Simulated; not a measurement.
# MgO: band edges against volume, part 2 of 3

How do the gap and the masses of MgO follow its volume? The cell was relaxed beforehand at this level; its volume lies 3.4 % under that of the starting entry.

DFT r2SCAN, scalar-relativistic, plane waves, PAW; PAW set soft_1.

So far, gap on the ground-state mesh (eV): step 2 (tight relaxation) 4.07; step 4 (band edges, V/V0 = 1) 4.07; step 8 (band edges, V/V0 = 1.02) 3.91.

## Step 10: Band edges, V/V0 = 0.96

The input, input.yaml:

```yaml
crystal:
  lattice:
    - [2.8620955721, -2.813e-07, 0.0]
    - [-1.4310475425, 2.4786476142, 0.0]
    - [0.0, 0.0, 2.6195496593]
  atoms:
    - { symbol: Mg, position: [0.0, 0.0, 0.0] }
    - { symbol: O, position: [0.3333333333, 0.6666666667, 0.5] }
kpoints:
  mp_grid: { grid: [9, 9, 8] }
hamiltonian:
  xc: r2scan
  pseudopotentials: { kind: paw, paw: { folder: soft_1 } }
scf:
  occupations: { method: gaussian, width: 0.01 }
  n_extra_bands: 8
output:
  eigenvalues: true
  eigenstates:
    kpoints:
      - [0.0, 0.0, 0.0]
      - [0.003644133, -0.001822066, 0.0]
      - [0.0, 0.003155912, 0.0]
      - [0.0, 0.0, 0.003335314]
      - [0.002576791, 0.000943171, 0.0]
      - [0.002576792, -0.003519962, 0.0]
      - [0.002576791, -0.001288395, 0.002358423]
      - [0.002576791, -0.001288395, -0.002358423]
      [... 151 more points cut here ...]
basis:
  ecutwfc: 600.0
checkpoint:
  read: start.run
  write: ck
  compress: false
  write_wavefunctions: false
  write_every: 100000
```

On the command line:

```console
> dft run input.yaml --threads 4 --pin off --max-ram 9216MiB --backend cpu --events-out ev --progress --plain --runs-dir out
```

Numbers of over 12 decimals in the logs are rounded to 6 here.

Output:

```text
[...]
Crystal: 2 atoms, lattice volume = 18.583 Å³
Basis set: ecut = 600 eV, 611 PW (Γ), exchange–correlation on 96×96×96 points (64 copies of the dense FFT grid, shifted against one another)
Bands: 16, of which v1, the nominal top of the filled ones, is band 8 counted from 1 (7 counted from 0)
Symmetry: 12 space group operations
[...]
k-points: 60 of 648 (time reversal used)
[...]
--- Band table (eV; the first three rows and the last of 60) ---
  k-point 0: bands = [... 4 lower, -10.3814, 7.7578, 7.7578, 7.9614, 12.8135, 21.5593, 25.7379, 25.7379, ... 4 higher]
  k-point 1: bands = [... 4 lower, -10.2233, 6.8669, 7.8341, 7.8341, 13.6348, 21.7893, 25.9217, 25.9217, ... 4 higher]
  k-point 2: bands = [... 4 lower, -9.8125, 4.9070, 8.0245, 8.0245, 15.1383, 21.6709, 26.4429, 26.4429, ... 4 higher]
  k-point 59: bands = [... 4 lower, -8.2550, 4.5793, 5.6288, 5.7319, 15.7578, 20.8212, 24.0097, 24.9432, ... 4 higher]
[key lines of the parts left out:]
SCF converged after 2 iterations
Free energy (F): -2497.568570 eV
Fermi energy:    10.602206 eV
```

The job ended after 2.9 s (4 threads of Arm Neoverse V1, shared host; peak memory 0.33 GiB; 10 s of CPU time).

Principal masses from central differences at 0.008 and 0.03 1/Å; none where several bands meet, where no mass tensor could be fitted or where the gap at the point is too small for a parabola. Band extrema:

| band | point | k1 | k2 | k3 | valleys in the zone | degeneracy | E - E_VBM (eV) | direct gap there (eV) | m1 (m_e) | m2 (m_e) | m3 (m_e) | DOS mass of one valley (m_e) | conductivity mass (m_e) | non-parabolicity (1/eV) |
| --- | --- | --- | --- | --- | --- | --- | --- | --- | --- | --- | --- | --- | --- | --- |
| conduction | Γ | 0 | 0 | 0 | 1 | 1 | 4.423 | 4.852 | 0.331 | 0.354 | 0.354 | 0.346 | 0.346 | - |
| valence | K | 0.3333 | 0.3333 | 0 | 2 | 1 | 0 | 9.749 | 0.458 | 11.9 | 11.9 | 4.01 | 1.27 | - |
| valence | A | 0 | 0 | 0.5 | 1 | 2 | -0.0812 | 10.06 | - | - | - | - | - | - |

The gap is 4.423 eV, +353 meV against the first member of the series.

## Step 11: Cell, V/V0 = 1.04

The cell differs from the one that the last finished run ended in (a 2.862 → 2.942 Å, b 2.862 → 2.942 Å, c 2.620 → 2.686 Å).

input.yaml, the sections that differ from step 10:

```yaml
crystal:
  lattice:
    - [2.9421149048, -2.891e-07, 0.0]
    - [-1.4710572021, 2.5479463929, 0.0]
    - [0.0, 0.0, 2.6855778441]
  atoms:
    - { symbol: Mg, position: [0.0, 0.0, 0.0] }
    - { symbol: O, position: [0.3333333333, 0.6666666667, 0.5] }
scf:
  occupations: { method: gaussian, width: 0.02 }
output:
  forces: true
  stress: true
  eigenvalues: true
relax:
  adjacent_minimum: "off"
  f_tol: 0.001
  max_steps: 60
  cell: { stress_tol: 0.02, fix: [volume] }
# kpoints, hamiltonian, basis: as in step 10
# checkpoint: removed
```

Output:

```text
[...]
Crystal: 2 atoms, lattice volume = 20.132 Å³
Basis set: ecut = 600 eV, 653 PW (Γ), exchange–correlation on 96×96×96 points (64 copies of the dense FFT grid, shifted against one another)
Bands: 12, of which v1, the nominal top of the filled ones, is band 8 counted from 1 (7 counted from 0)
Symmetry: 12 space group operations
[...]
k-points: 60 of 648 (time reversal used)
[...]
k-point 59: bands = [... 4 lower, -9.1070, 3.8842, 4.9317, 4.9374, 14.5681, 18.9966, 22.0148, 23.2217]
--- Relaxed structure (3 steps of the walk, 3 accepted, 1 SCFs on fresh bases) ---
[...]
cell:  # Å, volume = 20.1320 Å³
    - [2.944554, -2.893003790106515e-7, 0.0]
    - [-1.472277, 2.550058, 0.0]
    - [0.0, 0.0, 2.681131]
  atoms:
    - { symbol: Mg, position: [0.0, -3.700743415524894e-17, 0.0] }
    - { symbol: O, position: [0.333333, 0.666667, 0.5] }
[key lines of the parts left out:]
SCF converged after 6 iterations
Free energy (F): -2497.570472 eV
Fermi energy:    9.315010 eV
P = ⅓ Tr σ = -5.5394 GPa (-55.394 kbar)
```

The job ended after 6.1 s (4 threads; peak memory 0.37 GiB; 22 s of CPU time).

The pressure is -5.54 GPa.

## Step 12: Band edges, V/V0 = 1.04

The input, input.yaml:

```yaml
crystal:
  lattice:
    - [2.944553666, -2.893e-07, 0.0]
    - [-1.4722765825, 2.5500584222, 0.0]
    - [0.0, 0.0, 2.6811311458]
  atoms:
    - { symbol: Mg, position: [0.0, 0.0, 0.0] }
    - { symbol: O, position: [0.3333333333, 0.6666666667, 0.5] }
kpoints:
  mp_grid: { grid: [9, 9, 8] }
hamiltonian:
  xc: r2scan
  pseudopotentials: { kind: paw, paw: { folder: soft_1 } }
scf:
  occupations: { method: gaussian, width: 0.01 }
  n_extra_bands: 8
output:
  eigenvalues: true
  eigenstates:
    kpoints:
      - [0.0, 0.0, 0.0]
      - [0.003749122, -0.001874561, 0.0]
      - [0.0, 0.003246835, 0.0]
      - [0.0, 0.0, 0.003413722]
      - [0.002651029, 0.000970345, 0.0]
      - [0.00265103, -0.003621374, 0.0]
      - [0.00265103, -0.001325515, 0.002413866]
      - [0.00265103, -0.001325515, -0.002413866]
      [... 151 more points cut here ...]
basis:
  ecutwfc: 600.0
checkpoint:
  read: start.run
  write: ck
  compress: false
  write_wavefunctions: false
  write_every: 100000
```

Output:

```text
[...]
Crystal: 2 atoms, lattice volume = 20.132 Å³
Basis set: ecut = 600 eV, 665 PW (Γ), exchange–correlation on 96×96×96 points (64 copies of the dense FFT grid, shifted against one another)
Bands: 16, of which v1, the nominal top of the filled ones, is band 8 counted from 1 (7 counted from 0)
Symmetry: 12 space group operations
[...]
k-points: 60 of 648 (time reversal used)
[...]
--- Band table (eV; the first three rows and the last of 60) ---
  k-point 0: bands = [... 4 lower, -10.9396, 6.8016, 6.8016, 7.0388, 11.1885, 20.3105, 23.9756, 23.9756, ... 4 higher]
  k-point 1: bands = [... 4 lower, -10.8010, 5.9882, 6.8734, 6.8734, 12.0088, 20.4281, 24.1756, 24.1756, ... 4 higher]
  k-point 2: bands = [... 4 lower, -10.4432, 4.1540, 7.0522, 7.0522, 13.4830, 20.0822, 24.7476, 24.7476, ... 4 higher]
  k-point 59: bands = [... 4 lower, -9.1070, 3.8842, 4.9317, 4.9374, 14.5681, 18.9966, 22.0148, 23.2217, ... 4 higher]
[key lines of the parts left out:]
SCF converged after 2 iterations
Free energy (F): -2497.570472 eV
Fermi energy:    9.314982 eV
```

Wall time 3.4 s (4 threads); peak memory 0.33 GiB.

Principal masses from central differences at 0.008 and 0.03 1/Å; none where several bands meet, where no mass tensor could be fitted or where the gap at the point is too small for a parabola. Band extrema:

| band | point | k1 | k2 | k3 | valleys in the zone | degeneracy | E - E_VBM (eV) | direct gap there (eV) | m1 (m_e) | m2 (m_e) | m3 (m_e) | DOS mass of one valley (m_e) | conductivity mass (m_e) | non-parabolicity (1/eV) |
| --- | --- | --- | --- | --- | --- | --- | --- | --- | --- | --- | --- | --- | --- | --- |
| conduction | Γ | 0 | 0 | 0 | 1 | 1 | 3.747 | 4.15 | 0.311 | 0.327 | 0.327 | 0.321 | 0.321 | - |
| valence | K | 0.3333 | 0.3333 | 0 | 2 | 1 | 0 | 9.246 | 0.463 | 12.3 | 12.3 | 4.13 | 1.29 | - |
| valence | A | 0 | 0 | 0.5 | 1 | 2 | -0.1217 | 9.266 | - | - | - | - | - | - |

The gap is 3.747 eV, -323 meV against the first member of the series.

## Step 13: Cell, V/V0 = 0.94

The cell differs from the one that the last finished run ended in (a 2.945 → 2.845 Å, b 2.945 → 2.845 Å, c 2.681 → 2.597 Å).

input.yaml, the sections that differ from step 12:

```yaml
crystal:
  lattice:
    - [2.8446213697, -2.795e-07, 0.0]
    - [-1.4223104428, 2.46351451, 0.0]
    - [0.0, 0.0, 2.5965852363]
  atoms:
    - { symbol: Mg, position: [0.0, 0.0, 0.0] }
    - { symbol: O, position: [0.3333333333, 0.6666666667, 0.5] }
scf:
  occupations: { method: gaussian, width: 0.02 }
output:
  forces: true
  stress: true
  eigenvalues: true
relax:
  adjacent_minimum: "off"
  f_tol: 0.001
  max_steps: 60
  cell: { stress_tol: 0.02, fix: [volume] }
# kpoints, hamiltonian, basis: as in step 12
# checkpoint: removed
```

Output:

```text
[...]
Crystal: 2 atoms, lattice volume = 18.196 Å³
Basis set: ecut = 600 eV, 611 PW (Γ), exchange–correlation on 96×96×96 points (64 copies of the dense FFT grid, shifted against one another)
Bands: 12, of which v1, the nominal top of the filled ones, is band 8 counted from 1 (7 counted from 0)
Symmetry: 12 space group operations
[...]
k-points: 60 of 648 (time reversal used)
[...]
k-point 59: bands = [... 4 lower, -8.0188, 4.7737, 5.8211, 5.9534, 16.0844, 21.3214, 24.5588, 25.4159]
--- Relaxed structure (3 steps of the walk, 3 accepted, 1 SCFs on fresh bases) ---
[...]
cell:  # Å, volume = 18.1963 Å³
    - [2.840737, -2.791160025228173e-7, 0]
    - [-1.420368, 2.460151, 0]
    - [0, 0, 2.603691]
  atoms:
    - { symbol: Mg, position: [0, -3.7007434155248937e-17, 0] }
    - { symbol: O, position: [0.333333, 0.666667, 0.500000] }
[key lines of the parts left out:]
SCF converged after 6 iterations
Free energy (F): -2497.547559 eV
Fermi energy:    10.958588 eV
P = ⅓ Tr σ = 10.6960 GPa (106.960 kbar)
```

It took 5 s on 4 threads; peak memory 0.36 GiB.

The pressure is 10.70 GPa.

## Step 14: Band edges, V/V0 = 0.94

The input, input.yaml:

```yaml
crystal:
  lattice:
    - [2.8407372833, -2.791e-07, 0.0]
    - [-1.4203683999, 2.4601507924, 0.0]
    - [0.0, 0.0, 2.6036906143]
  atoms:
    - { symbol: Mg, position: [0.0, 0.0, 0.0] }
    - { symbol: O, position: [0.3333333333, 0.6666666667, 0.5] }
kpoints:
  mp_grid: { grid: [9, 9, 8] }
hamiltonian:
  xc: r2scan
  pseudopotentials: { kind: paw, paw: { folder: soft_1 } }
scf:
  occupations: { method: gaussian, width: 0.01 }
  n_extra_bands: 8
output:
  eigenvalues: true
  eigenstates:
    kpoints:
      - [0.0, 0.0, 0.0]
      - [0.003616939, -0.001808469, 0.0]
      - [0.0, 0.003132361, 0.0]
      - [0.0, 0.0, 0.003315122]
      - [0.002557562, 0.000936133, 0.0]
      - [0.002557562, -0.003493695, 0.0]
      - [0.002557562, -0.001278781, 0.002344145]
      - [0.002557562, -0.001278781, -0.002344145]
      [... 151 more points cut here ...]
basis:
  ecutwfc: 600.0
checkpoint:
  read: start.run
  write: ck
  compress: false
  write_wavefunctions: false
  write_every: 100000
```

Output:

```text
[...]
Crystal: 2 atoms, lattice volume = 18.196 Å³
Basis set: ecut = 600 eV, 611 PW (Γ), exchange–correlation on 96×96×96 points (64 copies of the dense FFT grid, shifted against one another)
Bands: 16, of which v1, the nominal top of the filled ones, is band 8 counted from 1 (7 counted from 0)
Symmetry: 12 space group operations
[...]
k-points: 60 of 648 (time reversal used)
[...]
--- Band table (eV; the first three rows and the last of 60) ---
  k-point 0: bands = [... 4 lower, -10.2275, 8.0236, 8.0236, 8.2166, 13.2641, 21.8989, 26.2190, 26.2190, ... 4 higher]
  k-point 1: bands = [... 4 lower, -10.0640, 7.1099, 8.1012, 8.1012, 14.0860, 22.1592, 26.3977, 26.3977, ... 4 higher]
  k-point 2: bands = [... 4 lower, -9.6385, 5.1163, 8.2946, 8.2946, 15.5968, 22.1044, 26.9036, 26.9036, ... 4 higher]
  k-point 59: bands = [... 4 lower, -8.0188, 4.7737, 5.8211, 5.9534, 16.0844, 21.3214, 24.5588, 25.4159, ... 4 higher]
[key lines of the parts left out:]
SCF converged after 2 iterations
Free energy (F): -2497.547559 eV
Fermi energy:    10.958563 eV
```

Wall time 2.9 s (4 threads); peak memory 0.33 GiB.

Principal masses from central differences at 0.008 and 0.03 1/Å; none where several bands meet, where no mass tensor could be fitted or where the gap at the point is too small for a parabola. Band extrema:

| band | point | k1 | k2 | k3 | valleys in the zone | degeneracy | E - E_VBM (eV) | direct gap there (eV) | m1 (m_e) | m2 (m_e) | m3 (m_e) | DOS mass of one valley (m_e) | conductivity mass (m_e) | non-parabolicity (1/eV) |
| --- | --- | --- | --- | --- | --- | --- | --- | --- | --- | --- | --- | --- | --- | --- |
| conduction | Γ | 0 | 0 | 0 | 1 | 1 | 4.611 | 5.048 | 0.336 | 0.361 | 0.361 | 0.353 | 0.352 | - |
| valence | K | 0.3333 | 0.3333 | 0 | 2 | 1 | 0 | 9.886 | 0.456 | 11.8 | 11.8 | 3.98 | 1.27 | - |
| valence | A | 0 | 0 | 0.5 | 1 | 2 | -0.0686 | 10.28 | - | - | - | - | - | - |

The gap is 4.611 eV, +541 meV against the first member of the series.

## Step 15: Cell, V/V0 = 1.06

The cell differs from the one that the last finished run ended in (a 2.841 → 2.961 Å, b 2.841 → 2.961 Å, c 2.604 → 2.703 Å).

input.yaml, the sections that differ from step 14:

```yaml
crystal:
  lattice:
    - [2.9608549954, -2.909e-07, 0.0]
    - [-1.4804272458, 2.5641757884, 0.0]
    - [0.0, 0.0, 2.7026838967]
  atoms:
    - { symbol: Mg, position: [0.0, 0.0, 0.0] }
    - { symbol: O, position: [0.3333333333, 0.6666666667, 0.5] }
scf:
  occupations: { method: gaussian, width: 0.02 }
output:
  forces: true
  stress: true
  eigenvalues: true
relax:
  adjacent_minimum: "off"
  f_tol: 0.001
  max_steps: 60
  cell: { stress_tol: 0.02, fix: [volume] }
# kpoints, hamiltonian, basis: as in step 14
# checkpoint: removed
```

Output:

```text
[...]
Crystal: 2 atoms, lattice volume = 20.519 Å³
Basis set: ecut = 600 eV, 665 PW (Γ), exchange–correlation on 96×96×96 points (64 copies of the dense FFT grid, shifted against one another)
Bands: 12, of which v1, the nominal top of the filled ones, is band 8 counted from 1 (7 counted from 0)
Symmetry: 12 space group operations
[...]
k-points: 60 of 648 (time reversal used)
[...]
k-point 59: bands = [... 4 lower, -9.2995, 3.7286, 4.7589, 4.7736, 14.2966, 18.5796, 21.5608, 22.8290]
--- Relaxed structure (3 steps of the walk, 3 accepted, 1 SCFs on fresh bases) ---
[...]
cell:  # Å, volume = 20.5192 Å³
    - [2.964472, -2.912399103233971e-7, 0.0]
    - [-1.482236, 2.567308, 0.0]
    - [0.0, 0.0, 2.696092]
  atoms:
    - { symbol: Mg, position: [0.0, -3.700743415524894e-17, 0.0] }
    - { symbol: O, position: [0.333333, 0.666667, 0.500000] }
[key lines of the parts left out:]
SCF converged after 6 iterations
Free energy (F): -2497.554176 eV
Fermi energy:    9.024041 eV
P = ⅓ Tr σ = -7.9150 GPa (-79.150 kbar)
```

It took 5.9 s on 4 threads; peak memory 0.37 GiB.

The pressure is -7.92 GPa.

## Step 16: Band edges, V/V0 = 1.06

The input, input.yaml:

```yaml
crystal:
  lattice:
    - [2.9644723102, -2.912e-07, 0.0]
    - [-1.4822359029, 2.5673084751, 0.0]
    - [0.0, 0.0, 2.6960921713]
  atoms:
    - { symbol: Mg, position: [0.0, 0.0, 0.0] }
    - { symbol: O, position: [0.3333333333, 0.6666666667, 0.5] }
kpoints:
  mp_grid: { grid: [9, 9, 8] }
hamiltonian:
  xc: r2scan
  pseudopotentials: { kind: paw, paw: { folder: soft_1 } }
scf:
  occupations: { method: gaussian, width: 0.01 }
  n_extra_bands: 8
output:
  eigenvalues: true
  eigenstates:
    kpoints:
      - [0.0, 0.0, 0.0]
      - [0.003774483, -0.001887241, 0.0]
      - [0.0, 0.003268799, 0.0]
      - [0.0, 0.0, 0.003432771]
      - [0.002668963, 0.000976909, 0.0]
      - [0.002668963, -0.003645871, 0.0]
      - [0.002668963, -0.001334481, 0.002427336]
      - [0.002668963, -0.001334481, -0.002427336]
      [... 151 more points cut here ...]
basis:
  ecutwfc: 600.0
checkpoint:
  read: start.run
  write: ck
  compress: false
  write_wavefunctions: false
  write_every: 100000
```

Output:

```text
[...]
Crystal: 2 atoms, lattice volume = 20.519 Å³
Basis set: ecut = 600 eV, 665 PW (Γ), exchange–correlation on 96×96×96 points (64 copies of the dense FFT grid, shifted against one another)
Bands: 16, of which v1, the nominal top of the filled ones, is band 8 counted from 1 (7 counted from 0)
Symmetry: 12 space group operations
[...]
k-points: 60 of 648 (time reversal used)
[...]
--- Band table (eV; the first three rows and the last of 60) ---
  k-point 0: bands = [... 4 lower, -11.0666, 6.5864, 6.5864, 6.8299, 10.8218, 20.0229, 23.5714, 23.5714, ... 4 higher]
  k-point 1: bands = [... 4 lower, -10.9324, 5.7892, 6.6570, 6.6570, 11.6421, 20.1142, 23.7745, 23.7745, ... 4 higher]
  k-point 2: bands = [... 4 lower, -10.5864, 3.9843, 6.8331, 6.8331, 13.1090, 19.7177, 24.3570, 24.3570, ... 4 higher]
  k-point 59: bands = [... 4 lower, -9.2995, 3.7286, 4.7589, 4.7736, 14.2966, 18.5796, 21.5608, 22.8290, ... 4 higher]
[key lines of the parts left out:]
SCF converged after 2 iterations
Free energy (F): -2497.554176 eV
Fermi energy:    9.024011 eV
```

The job ended after 3.4 s (4 threads; peak memory 0.33 GiB).

Principal masses from central differences at 0.008 and 0.03 1/Å; none where several bands meet, where no mass tensor could be fitted or where the gap at the point is too small for a parabola. Band extrema:

| band | point | k1 | k2 | k3 | valleys in the zone | degeneracy | E - E_VBM (eV) | direct gap there (eV) | m1 (m_e) | m2 (m_e) | m3 (m_e) | DOS mass of one valley (m_e) | conductivity mass (m_e) | non-parabolicity (1/eV) |
| --- | --- | --- | --- | --- | --- | --- | --- | --- | --- | --- | --- | --- | --- | --- |
| conduction | Γ | 0 | 0 | 0 | 1 | 1 | 3.596 | 3.992 | 0.305 | 0.321 | 0.321 | 0.316 | 0.316 | - |
| valence | K | 0.3333 | 0.3333 | 0 | 2 | 1 | 0 | 9.13 | 0.468 | 12.2 | 12.2 | 4.12 | 1.3 | - |
| valence | A | 0 | 0 | 0.5 | 1 | 2 | -0.1296 | 9.087 | - | - | - | - | - | - |

The gap is 3.596 eV, -474 meV against the first member of the series.

## Step 17: Cell, V/V0 = 0.91

The cell differs from the one that the last finished run ended in (a 2.964 → 2.814 Å, b 2.964 → 2.814 Å, c 2.696 → 2.569 Å).

input.yaml, the sections that differ from step 16:

```yaml
crystal:
  lattice:
    - [2.8140316723, -2.765e-07, 0.0]
    - [-1.4070155967, 2.4370230535, 0.0]
    - [0.0, 0.0, 2.5686628009]
  atoms:
    - { symbol: Mg, position: [0.0, 0.0, 0.0] }
    - { symbol: O, position: [0.3333333333, 0.6666666667, 0.5] }
scf:
  occupations: { method: gaussian, width: 0.02 }
output:
  forces: true
  stress: true
  eigenvalues: true
relax:
  adjacent_minimum: "off"
  f_tol: 0.001
  max_steps: 60
  cell: { stress_tol: 0.02, fix: [volume] }
# kpoints, hamiltonian, basis: as in step 16
# checkpoint: removed
```

Output:

```text
[...]
Crystal: 2 atoms, lattice volume = 17.616 Å³
Basis set: ecut = 600 eV, 599 PW (Γ), exchange–correlation on 96×96×96 points (64 copies of the dense FFT grid, shifted against one another)
Bands: 12, of which v1, the nominal top of the filled ones, is band 8 counted from 1 (7 counted from 0)
Symmetry: 12 space group operations
[...]
k-points: 60 of 648 (time reversal used)
[...]
k-point 59: bands = [... 4 lower, -7.6447, 5.0832, 6.1248, 6.3052, 16.5990, 22.1092, 25.4248, 26.1608]
--- Relaxed structure (3 steps of the walk, 3 accepted, 1 SCFs on fresh bases) ---
[...]
cell:  # Å, volume = 17.6155 Å³
    - [2.808099, -2.7591357559795093e-7, 0.0]
    - [-1.404049, 2.431885, 0.0]
    - [0.0, 0.0, 2.579528]
  atoms:
    - { symbol: Mg, position: [0, -3.7007434155248937e-17, 0.0] }
    - { symbol: O, position: [0.333333, 0.666667, 0.500000] }
[key lines of the parts left out:]
SCF converged after 5 iterations
Free energy (F): -2497.496923 eV
Fermi energy:    11.522531 eV
P = ⅓ Tr σ = 17.4141 GPa (174.141 kbar)
```

Wall time 5 s (4 threads); peak memory 0.37 GiB.

The pressure is 17.41 GPa.

[end of part 2 of 3]

[Launcher and loader lines and one remark on files are left out of these logs.]

[Logs are printed without paths, hosts, clocks, repeated set-up lines and the standing remarks that a program may print on its own settings, such as how far it seeks lower states.]

[Hosts, paths, dates, database ids (printed as entryN), source tags and the programs' standing remarks are cut or masked in the printed files.]
